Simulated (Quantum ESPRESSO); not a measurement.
Computed results, one entry a study.

```
! title: CdS (Hawleyite): modes at Γ and the response to a field
! method: DFT PBE, scalar-relativistic, plane waves, PseudoDojo norm-conserving pseudopotentials
! program: Quantum ESPRESSO 7.5
! settings of one run: cutoff 112 Ry, 8×8×8 k-mesh, fixed occupations, response threshold 1.00e-18, field response on, q point (0, 0, 0)
! notes: These are harmonic frequencies at zero temperature: anharmonic shifts and linewidths and thermal expansion are left out.
! space group after relaxation: F-43m
! volume per atom: 26.1 Å³
! gap on the k-mesh: 1.04 eV
! highest optical zone-centre mode (no LO-TO term): 216.2 cm⁻¹
! highest mode moved by the LO-TO term: 274.0 cm⁻¹
! mean high-frequency dielectric constant: 6.80
! largest Born charge in size (third of the trace): 2.27 e
! mean static dielectric constant: 10.9
! imaginary optical modes at the zone centre (no q mesh in this session): none
CELL_PARAMETERS angstrom
-2.96453 0.00000 2.96453
0.00000 2.96453 2.96453
-2.96453 2.96453 0.00000
ATOMIC_POSITIONS crystal
Cd 0.00000 0.00000 0.00000
S 0.25000 0.25000 0.25000
```

Wall times in the study that this comes from, which may hold more runs than are used here (PBE, CdS, 2 atoms), on shared hosts:

| program | run | k-mesh | cutoff | hardware | runs | wall time |
| --- | --- | --- | --- | --- | --- | --- |
| Quantum ESPRESSO's pw.x | SCF | 6×6×6 | 112 Ry | 8 MPI ranks of Arm Neoverse V2 | 1 | 5 s |
| Quantum ESPRESSO's pw.x | cell relaxation | 8×8×8 | 134 Ry | 8 MPI ranks of Arm Neoverse V2 | 1 | 57 s |
| Quantum ESPRESSO's pw.x | SCF | 8×8×8 | 112 Ry | 8 MPI ranks of Arm Neoverse V2 | 6 | 10 to 27 s each |
| Quantum ESPRESSO's ph.x | phonons by linear response | 8×8×8 | 112 Ry | 8 MPI ranks of Arm Neoverse V2 | 2 | 4.7 to 4.9 min each |
| Quantum ESPRESSO's dynmat.x | zone-centre modes, IR and Raman | 8×8×8 | 112 Ry | 1 thread of Arm Neoverse V2 | 2 | 0.47 s each |

Each time is that of one step. Some steps read the files of earlier runs, which need not all be listed here.

[Host names and launcher messages were left out of these logs when they were recorded.]

[Logs are printed without paths, hosts, clocks, repeated set-up lines and the standing remarks that a program may print on its own settings, such as how far it seeks lower states.]

[Hosts, paths, dates, database ids (printed as entryN), source tags and the programs' standing remarks are cut or masked in the printed files.]
